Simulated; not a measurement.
**What other settings do to the phonons of LaP (Fm-3m)**

Which inputs matter for the phonons of LaP (Fm-3m), and which break the run?

Method: DFT PBEsol, scalar-relativistic, plane waves, PAW.

## (1) Set-up

It takes space group Fm-3m (No. 225, cubic). The conventional cell has a = 5.979 Å, b = 5.979 Å, c = 5.979 Å, α = 90.00°, β = 90.00°, γ = 90.00°. Nearest to La lie 6 P at 2.99 Å. Nearest to P lie 6 La at 2.99 Å. Farther neighbours are not listed.

## (2) Zone-centre response

The cell comes from relaxations at this level that are not shown. The zone centre comes first: it holds the modes that light can see, as far as symmetry allows. No field response is asked, since the mesh shows no gap.

input.yaml

```yaml
crystal:
  lattice:
    - [0.0, 2.9893524227, 2.9893524227]
    - [2.9893524227, 0.0, 2.9893524227]
    - [2.9893524227, 2.9893524227, 0.0]
  atoms:
    - { symbol: La, position: [0.0, 0.0, 0.0] }
    - { symbol: P, position: [0.5, 0.5, 0.5] }
kpoints:
  mp_grid: { grid: [12, 12, 12] }
hamiltonian:
  xc: pbesol
scf:
  occupations: { method: methfessel_paxton, width: 0.15 }
output:
  eigenvalues: true
phonons:
  method: dfpt
```

Started as:

```
$ dft run input.yaml --threads 4 --pin off --max-ram 7168MiB --backend cpu --events-out ev --progress --plain --runs-dir out
```

Numbers of over 12 decimals in the logs are rounded to 6 here.

What it wrote:

```text
Engine: dft, x86_64-unknown-linux-gnu
Pseudopotentials: kind: paw
Pseudopotential: La, paw, valence charge 11, recommended cutoff 420 eV (normal), La.paw
Pseudopotential: P, paw, valence charge 5, recommended cutoff 420 eV (normal), P.paw
Functional definition: PBEsol
  exchange = pbesol_x
  correlation = pbesol_c
Crystal: 2 atoms, lattice volume = 53.427 Å³
Basis set: ecut = 420 eV, 1037 PW (Γ), exchange–correlation on 60×60×60 points (8 copies of the dense FFT grid, shifted against one another)
Bands: 12, of which v1, the nominal top of the filled ones, is band 8 counted from 1 (7 counted from 0)
Symmetry: 48 space group operations
k-points: 163 of 1728 (irreducible under 8 space group operations, time reversal used)
Non-local potential: La, projectors of the file, l = 0: 3, l = 1: 2, l = 2: 2, l = 3: 3
Non-local potential: P, projectors of the file, l = 0: 2, l = 1: 2, l = 2: 2
PAW form: soft (Blöchl's): semilocal exchange-correlation on the pseudo side does not see the compensation charge
PAW frozen core: La, regenerated for the run's functional, and the local potential with it (the file was generated under x = pbe(κ = 0.804, μ = 0.219515), c = pbe(β = 0.066725))
PAW frozen core: P, regenerated for the run's functional, and the local potential with it (the file was generated under x = pbe(κ = 0.804, μ = 0.219515), c = pbe(β = 0.066725))
PAW one-centre angular grid: La, 590 points (default); XC on 64 Gauss nodes
PAW one-centre angular grid: P, 110 points (default); XC on 64 Gauss nodes
Initial density: superposition of atomic densities (neutral atoms: chi_scale 0, normalization atom), corrected by the library's trained network
Initial wavefunctions: pseudopotential atomic-orbital guess
Functional: x = pbesol(κ = 0.804, μ = 0.123457), c = pbesol(β = 0.046)
SCF iter   1: F=—  HF=-6904.437160 eV  |F-HF|=—  |Δ(HF+E_count)|=         —  Δρ=3.34e-3  dr2=1.12e-2  ethr=1.77e-3  ⟨swp⟩=4.5  Hψ=10041  notcnv=0
preconditioner: auto → Kerker (q_TF=auto, 2.232 Å⁻¹)  [metal: Δε(μ)=0.072 eV  Ē_g=10.914 eV  σ=0.150 eV  W_gap=0.38  n_scr=14 (ndim 8)  ℏωp=19.0 eV  f_vac=0.000  D(μ)=0.20/eV (n_scr^D=0)]
SCF iter   2: F=—  HF=-6904.434157 eV  |F-HF|=—  |Δ(HF+E_count)|=   3.00e-3  S|Δr|=    0.00e0  Δρ=1.55e-3  dr2=2.17e-3  ethr=6.98e-5  ⟨swp⟩=2.5  Hψ=4675  notcnv=0
SCF iter   3: F=—  HF=-6904.433712 eV  |F-HF|=—  |Δ(HF+E_count)|=   4.45e-4  S|Δr|=    0.00e0  Δρ=3.92e-4  dr2=1.15e-4  ethr=1.36e-5  ⟨swp⟩=2.0  Hψ=2621  notcnv=0
SCF iter   4: F=—  HF=-6904.433703 eV  |F-HF|=—  |Δ(HF+E_count)|=   8.67e-6  S|Δr|=    0.00e0  Δρ=8.28e-5  dr2=3.91e-6  ethr=7.21e-7  ⟨swp⟩=2.8  Hψ=3251  notcnv=0
SCF iter   5: F=—  HF=-6904.433704 eV  |F-HF|=—  |Δ(HF+E_count)|=   6.80e-7  S|Δr|=    0.00e0  Δρ=2.12e-5  dr2=3.09e-7  ethr=2.45e-8  ⟨swp⟩=2.2  Hψ=3099  notcnv=0
SCF iter   6: F=—  HF=-6904.433703 eV  |F-HF|=—  |Δ(HF+E_count)|=   3.00e-7  S|Δr|=    0.00e0  Δρ=5.81e-6  dr2=1.44e-8  ethr=1.93e-9  ⟨swp⟩=2.6  Hψ=3289  notcnv=0
SCF iter   7: F=—  HF=-6904.433703 eV  |F-HF|=—  |Δ(HF+E_count)|=   5.47e-9  S|Δr|=    0.00e0  Δρ=8.26e-7  dr2=2.47e-10  ethr=9.01e-11  ⟨swp⟩=2.5  Hψ=2951  notcnv=0
SCF iter   8: F=-6904.433703 eV  HF=-6904.433703 eV  |F-HF|=2.73e-12  |Δ(HF+E_count)|=  2.64e-10  S|Δr|=    0.00e0  Δρ=1.41e-7  dr2=5.31e-12  ethr=1.00e-12  ⟨swp⟩=7.7  Hψ=13591  notcnv=0
SCF 1 converged in 8 iterations: F = -6904.433703 eV  dr2 = 5.31e-12
  greatest PAW one-centre occupation: 0.972 electrons in one spin orbital (limit 2), on the La atom at site 0 (counted from 0), in its partial waves of l = 0
DFPT response loops at Γ: preconditioner auto → Kerker (q_TF=auto, 2.232 Å⁻¹) (partly filled bands, converged f_vac=0.000); β = 1.00, the filter's whole step (`scf.mixing.beta` (0.50) is not read by the response loops under this deck's `scf.mixing.preconditioner`; to damp them name `kerker` or `kerker_dos`, under which they read `scf.mixing.beta`, and type it under 1.00, their step now; both keys bind the ground state too); Broyden in place of MSR1
SCF converged after 8 iterations
Stability not checked: this state was not tested for a lower state beside it, because cold or Methfessel-Paxton smearing, or corrected tetrahedra, fill the levels in a way that the test cannot read (fill_not_monotonic; see scf.lower_state_search)
Free energy (F): -6904.433703 eV
Harris-Foulkes:  -6904.433703 eV  (|F-HF|=2.73e-12)
Internal energy: -6904.434634 eV  (E = F + TS)
E sigma→0 (E₀):  -6904.433936 eV
Entropy (-TS):   0.000931 eV (0.466 meV/atom)
Fermi energy:    9.113022 eV
Step filling:    the computed levels leave a gap of 0.0000 eV = 0.0 smearing widths at the electron count; against every level under it full and every level over it empty, smearing changes F+E_penalty+E_count by +0.218 meV and its σ→0 estimate by -0.015 meV
--- Per-component energies (eV) ---
  E_band       = -34.286513
  E_kinetic    = 262.017762
  E_local      = -383.396640  (includes V_loc(G=0)·N_el)
  E_nonlocal   = 131.618981
  E_hartree    = 118.495058
  E_xc         = -199.744777
  E_vxc        = -208.394504  (∫ρ·V_xc dr)
  E_paw        = -5883.177993  (= ΣΔE_a)
  E_vpaw       = -73.122238  (= ΣTr[D̂ρ^β])
  E_aug_tail   = 0.000003  (compensation charges beyond the density's cutoff)
  E_ewald      = -950.462633
  E_core_change = 0.215606  (= ΣΔE_core)
  E_smearing   = 0.000931  (= −TS)
  E_closure    = 0.000000  (closes the sum)
  Σ components = -6904.433703   (vs F -6904.433703, Δ=0.00e0)
--- Band table (eV; the first three rows and the last of 163) ---
  k-point 0: bands = [... 4 lower, -0.0778, 9.2349, 9.2349, 9.2349, 10.8720, 10.8720, 10.8720, 11.7757]
  k-point 1: bands = [... 4 lower, 0.0258, 8.8864, 9.0098, 9.0098, 10.8751, 10.9752, 10.9752, 11.9173]
  k-point 2: bands = [... 4 lower, 0.3070, 8.1420, 8.5461, 8.5461, 10.9002, 11.2324, 11.2324, 12.1060]
  k-point 162: bands = [... 4 lower, 0.7446, 7.4191, 8.1566, 8.1566, 11.3526, 11.3526, 12.1789, 12.1789]
--- Phonons (Γ-DFPT): 2 representative perturbations + reference, on 163 of 1728 k-points (Σ response iterations 6) ---
  k mesh reduced under 8 symmetry operations, with k and −k counted as one. Each operation leaves every solved perturbation unchanged. A smaller set is not used because it would not reduce the number of displacements times k-points to solve
  ASR residual: 1.979e-4 → 0.000e0 eV/Å²; symmetrization residual: 7.006e-7 eV/Å²
  ASR residual per site (eV/Å²): 1.98e-4 4.81e-5
  Γ frequencies (cm⁻¹): 0.00 0.00 0.00 160.85 160.85 160.85
  non-analytic LO–TO correction: not included (Born effective charges unavailable; polar crystals: no LO–TO splitting at Γ)
```

Wall time 3.1 s (4 threads of AMD EPYC 9R45, shared host); peak memory 0.77 GiB.

Numbers from this step:

| Item | Value |
| --- | --- |
| volume per atom | 26.71 Å³ |
| gap on the k-mesh | 0 eV |
| sum-rule residual before enforcement | 1.98e-4 eV/Å² |
| point group | m-3m |
| highest optical mode at the zone centre (no LO-TO term) | 160.8 cm⁻¹ |
| lowest optical zone-centre mode | 160.8 cm⁻¹ |

Patterns of degenerate modes are one choice out of their space. Modes at Γ, with each element's share of the kinetic energy:

```
mode  frequency (cm⁻¹)  symmetry  La %  P %
   1               0.0  acoustic    82   18
   2               0.0  acoustic    82   18
   3               0.0  acoustic    82   18
   4             160.8       T1u    18   82
   5             160.8       T1u    18   82
   6             160.8       T1u    18   82
```

Displacements in mode 6 (160.8 cm⁻¹), the largest set to 1:
```
La1  0.00  0.00 -0.22
P2   0.00  0.00  1.00
```

Before it was imposed, the acoustic sum rule was missed by 2.0e-4 eV/Å². Small misses are needed for a sound result but don't prove that mesh and cutoff are converged. The lowest optical mode is real, 161 cm⁻¹.

## (3) Phonons on a q mesh

Stability and thermal properties need the whole zone. Linear response on a 4×4×4 q mesh gives force constants as far as a supercell of that size would.

input.yaml, as its differences from that of step 2:

```diff
@@ -18 +18,8 @@
   method: dfpt
+  qmesh: [4, 4, 4]
+  temperatures: { t_max: 1000, t_step: 50 }
+  qpath:
+    path:
+      - [[0.0, 0.0, 0.0], [0.5, 0.0, 0.5], [0.625, 0.25, 0.625]]
+      - [[0.375, 0.375, 0.75], [0.0, 0.0, 0.0], [0.5, 0.5, 0.5], [0.5, 0.25, 0.75], [0.5, 0.0, 0.5]]
+    npoints: 10
```

What it wrote:

```text
[...]
Crystal: 2 atoms, lattice volume = 53.427 Å³
Basis set: ecut = 420 eV, 1037 PW (Γ), exchange–correlation on 60×60×60 points (8 copies of the dense FFT grid, shifted against one another)
Bands: 12, of which v1, the nominal top of the filled ones, is band 8 counted from 1 (7 counted from 0)
Symmetry: 48 space group operations
k-points: 72 of 1728
[...]
SCF iter   1: F=—  HF=-6904.437173 eV  |F-HF|=—  |Δ(HF+E_count)|=         —  Δρ=3.34e-3  dr2=1.12e-2  ethr=1.77e-3  ⟨swp⟩=4.5  Hψ=4434  notcnv=0
[...]
SCF iter   8: F=-6904.433703 eV  HF=-6904.433703 eV  |F-HF|=5.46e-12  |Δ(HF+E_count)|=  2.46e-10  S|Δr|=    0.00e0  Δρ=1.38e-7  dr2=5.01e-12  ethr=1.00e-12  ⟨swp⟩=7.4  Hψ=5969  notcnv=0
SCF 1 converged in 8 iterations: F = -6904.433703 eV  dr2 = 5.01e-12
[...]
iter 1 solved again at ethr=8.61e-8 eV; its pass at ethr=3.10e-3 eV (dr2=1.38e-5 eV) is discarded
SCF iter   1: F=—  HF=-6904.433703 eV  |F-HF|=—  |Δ(HF+E_count)|=         —  Δρ=4.13e-7  dr2=3.61e-11  ethr=8.61e-8  ⟨swp⟩=4.2  Hψ=7742  notcnv=0
eigensolver tolerance schedule: the retry pair's looser diagonalisation over-reported the residual by 381894.89 of it (diagonalisation noise at an unbounded share of the residual, at the tolerance the schedule requests for it); recorded, not acted on — ethr = c·dr2/N_el stays at c = 1.0e-1
[...]
SCF iter   2: F=—  HF=-6904.433703 eV  |F-HF|=—  |Δ(HF+E_count)|=   6.61e-8  S|Δr|=    0.00e0  Δρ=1.53e-7  dr2=1.06e-11  ethr=1.00e-12  ⟨swp⟩=3.9  Hψ=2304  notcnv=0
SCF iter   3: F=-6904.433703 eV  HF=-6904.433703 eV  |F-HF|=9.09e-13  |Δ(HF+E_count)|=  2.73e-12  S|Δr|=    0.00e0  Δρ=1.03e-7  dr2=3.86e-12  ethr=1.00e-12  ⟨swp⟩=3.4  Hψ=2306  notcnv=0
SCF 2 converged in 3 iterations: F = -6904.433703 eV  dr2 = 3.86e-12
phonons: the bands overlap, so this run is a metal and interpolates without the dipole-dipole term. If the crystal is really an insulator or semiconductor, its LO-TO splitting is missing
NSCF: frozen V_eff on 72 k-points
[...]
DFPT response loops at q = (0, 0, 0) (fractional): preconditioner auto → Kerker (q_TF=auto, 2.232 Å⁻¹) (partly filled bands, converged f_vac=0.000); β = 1.00, the filter's whole step (`scf.mixing.beta` (0.50) is not read by the response loops under this deck's `scf.mixing.preconditioner`; to damp them name `kerker` or `kerker_dos`, under which they read `scf.mixing.beta`, and type it under 1.00, their step now; both keys bind the ground state too); Broyden in place of MSR1
[...]
SCF converged after 8 iterations
[...]
Free energy (F): -6904.433703 eV
[...]
Internal energy: -6904.434634 eV  (E = F + TS)
E sigma→0 (E₀):  -6904.433936 eV
Entropy (-TS):   0.000931 eV (0.466 meV/atom)
Fermi energy:    9.113022 eV
[...]
--- Band table (eV; the first three rows and the last of 72) ---
  k-point 0: bands = [... 4 lower, -0.0778, 9.2349, 9.2349, 9.2349, 10.8720, 10.8720, 10.8720, 11.7757]
  k-point 1: bands = [... 4 lower, 0.0258, 8.8864, 9.0098, 9.0098, 10.8751, 10.9752, 10.9752, 11.9173]
  k-point 2: bands = [... 4 lower, 0.3070, 8.1420, 8.5461, 8.5461, 10.9002, 11.2324, 11.2324, 12.1060]
  k-point 71: bands = [... 4 lower, 0.7446, 7.4191, 8.1566, 8.1566, 11.3526, 11.3526, 12.1789, 12.1789]
--- Phonons (Γ-DFPT): 2 representative perturbations + reference (Σ response iterations 6) ---
  ASR residual: 1.928e-4 → 0.000e0 eV/Å²; symmetrization residual: 8.159e-7 eV/Å²
  ASR residual per site (eV/Å²): 1.93e-4 4.65e-5
  Γ frequencies (cm⁻¹): 0.00 0.00 0.00 160.85 160.85 160.85
--- Phonons (arbitrary-q DFPT): 8 irreducible q on the 4×4×4 mesh ---
  q = [0.0000, 0.0000, 0.0000] (star 1, of the zone-centre solve; hermiticity 6.77e-7, symmetrization 7.85e-13): -0.00 0.00 0.00 160.85 160.85 160.85
  q = [0.0000, 0.0000, 0.2500] (star 8, 2 solved perturbations on 936 of 1728 k-point pairs; hermiticity 2.36e-8, symmetrization 1.77e-13): 73.07 73.07 110.08 199.10 199.10 271.63
[...]
q = [0.0000, 0.2500, 0.2500] (star 6, 4 solved perturbations in 1608 linear systems a pass and spin channel, the states on 510 of 1728 k-point pairs; hermiticity 1.97e-7, symmetrization 4.17e-14): 60.88 60.88 121.41 190.47 190.47 251.87
[...]
sum rule: each row above includes the acoustic sum rule's correction from the zone centre's row sums; it moved no ω² by more than (0.64 cm⁻¹)²
  mesh force constants: q→R imaginary residual 2.00e-18; ASR residual 1.928e-4 → 0.000e0 eV/Å²; symmetrization residual 2.665e-15 eV/Å²
  interpolated dispersion: 62 rows × 6 modes
  density of states and harmonic sums: on the 20×20×20 q-mesh, interpolated from the force constants of a 4×4×4 supercell (no non-analytic term)
  largest difference from the sums on the solved wave vectors: F 1.22e-2 eV, S 1.62e-5 and C_V 4.01e-6 eV/K
  zero-point energy: 0.060762 eV/cell   skipped modes (ω ≤ 0): 3   left out of the sums: 6.25e-5 of the cell's modes: C_V's classical limit lies that fraction below 3 k_B per atom; for a crystal, a wire or a layer, F and S can be off by more, and a phonons.interpolated_qmesh denser along its periods is the remedy for the sampling
```

Wall time 83 s (4 threads); peak memory 3 GiB; 5.3 min of CPU time.

Numbers from this step:

- sum-rule residual before enforcement: 1.93e-4 eV/Å²
- lowest frequency on the path: 0 cm⁻¹
- highest frequency on the path or at a solved wavevector: 283.3 cm⁻¹
- mean frequency: 163.4 cm⁻¹
- Debye temperature (second moment): 325 K
- logarithmic mean frequency: 150.1 cm⁻¹
- lowest mode on the q mesh (acoustic modes at Γ apart): 60.88 cm⁻¹
- zero-point energy per atom: 30.38 meV
- heat capacity at 300 K: 23.55 J/(mol atoms K)
- vibrational entropy at 300 K: 33.85 J/(mol atoms K)

Frequencies (cm⁻¹) solved at each irreducible wavevector; negative means imaginary. Frequencies by wavevector, by row:

```
q in reciprocal lattice units  star  mode 1  mode 2  mode 3  mode 4  mode 5  mode 6
                        0 0 0     1       0       0       0   160.8   160.8   160.8
                     0 0 0.25     8    73.1    73.1   110.1   199.1   199.1   271.6
                     0 0 -0.5     4   101.4   101.4   167.9     212     212   270.4
                  0 0.25 0.25     6    60.9    60.9   121.4   190.5   190.5   251.9
                  0 0.25 -0.5    24      98   109.7   139.8   200.9   214.5   246.9
                 0 0.25 -0.25    12      88   102.7   146.1   210.7   212.2   260.7
                  0 -0.5 -0.5     3    90.8    90.8   128.8   179.9   179.9   220.3
              0.25 -0.5 -0.25     6   111.3   111.3   129.3   213.8   213.8   232.1
```

Symmetry leaves 8 wavevectors to solve. The lowest mode among them, the acoustic zeros apart, lies at q = (0, 0.25, 0.25) and is real, 60.9 cm⁻¹.

## (4) Test: finite displacements in a 5×5×5 supercell

The change under test: finite displacements in a 5×5×5 supercell. Against the base run the input also has a cap on SCF iterations.

input.yaml, as its differences from that of step 3:

```diff
@@ -14,2 +14,3 @@
   occupations: { method: methfessel_paxton, width: 0.15 }
+  max_iter: 100
 output:
@@ -17,4 +18,4 @@
 phonons:
-  method: dfpt
-  qmesh: [4, 4, 4]
+  method: fd
+  supercell: [5, 5, 5]
   temperatures: { t_max: 1000, t_step: 50 }
```

What it wrote:

```text
Error: 3 input errors — fix all and re-run
  1. invalid value for `phonons.supercell`: axis 0: the count 5 must divide kpoints.mp_grid.grid dimension 12 — the displaced supercells solve the k-mesh folded onto them, whose points must be the deck's own; the next dimension that the batch's repeats divide is 15
  2. invalid value for `phonons.supercell`: axis 1: the count 5 must divide kpoints.mp_grid.grid dimension 12 — the displaced supercells solve the k-mesh folded onto them, whose points must be the deck's own; the next dimension that the batch's repeats divide is 15
  3. invalid value for `phonons.supercell`: axis 2: the count 5 must divide kpoints.mp_grid.grid dimension 12 — the displaced supercells solve the k-mesh folded onto them, whose points must be the deck's own; the next dimension that the batch's repeats divide is 15
```

Elapsed: 0.01 s, on 4 threads; peak memory 0.15 GiB.

The program refused the input before any cycle.

The program's message: “Error: 3 input errors — fix all and re-run
  1. invalid value for `phonons.supercell`: axis 0: the count 5 must divide kpoints.mp_grid.grid dimension 12 — the displaced supercells solve the k-mesh fol …”

The fault put into the input: a supercell that doesn't divide the k mesh.

[end of part 1 of 2]

[Logs are printed without paths, hosts, clocks, repeated set-up lines and the standing remarks that a program may print on its own settings, such as how far it seeks lower states.]

[Hosts, paths, dates, database ids (printed as entryN), source tags and the programs' standing remarks are cut or masked in the printed files.]
